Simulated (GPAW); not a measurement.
Computed results, one entry a study.

```cif
data_bete
_symmetry_space_group_name_H-M 'F-43m'
_symmetry_Int_Tables_number 216
_cell_length_a 5.5400
_cell_length_b 5.5400
_cell_length_c 5.5400
_cell_angle_alpha 90.000
_cell_angle_beta 90.000
_cell_angle_gamma 90.000
_cell_volume 170.03
loop_
_atom_site_label
_atom_site_type_symbol
_atom_site_symmetry_multiplicity
_atom_site_Wyckoff_symbol
_atom_site_fract_x
_atom_site_fract_y
_atom_site_fract_z
_atom_site_occupancy
Te1 Te 4 c 0.25000 0.25000 0.25000 1
Be1 Be 4 a 0.00000 0.00000 0.00000 1
_calc_subject 'How BeTe absorbs and reflects light'
_calc_method 'DFT, RPBE, plane-wave PAW (GPAW data sets), scalar-relativistic, RPA, optical limit (and 2 further levels or steps)'
_calc_program 'GPAW 26.7.0'
_calc_settings_of_one_run 'response mesh 16×16×16, line width 0.1 eV, local field cutoff 50 eV, cutoff 400 eV, RPA kernel'
_calc_cost '3 runs, 60 s in all on 1 thread of Arm Neoverse V2, shared host (the runs of this entry)'
_calc_notes 'The database entry behind the starting cell differs from later determinations by our own check (an axis about 1.5 % short against later determinations). Excitons and phonon-assisted transitions are missing; RPBE gaps are as a rule too small, which pulls the onset down and ε∞ up. Distinct maxima of Im ε, read by a parabola through the highest points, lie at 5.16 eV (23), 5.53 eV (23) and 6.57 eV (11). Spin-orbit coupling is left out although heavy atoms are present.'
_calc_electronic_dielectric_constant_eps_infinity_mean_over_x_y_and_z_by_symmetry_where_fewer_were_run_rpa '6.92'
_calc_main_peak_of_im_epsilon_first_axis '5.53 eV'
```

[Machine, clock and banner lines and Python warnings are left out of the logs.]

[Logs are printed without paths, hosts, clocks, repeated set-up lines and the standing remarks that a program may print on its own settings, such as how far it seeks lower states.]

[Hosts, paths, dates, database ids (printed as entryN), source tags and the programs' standing remarks are cut or masked in the printed files.]
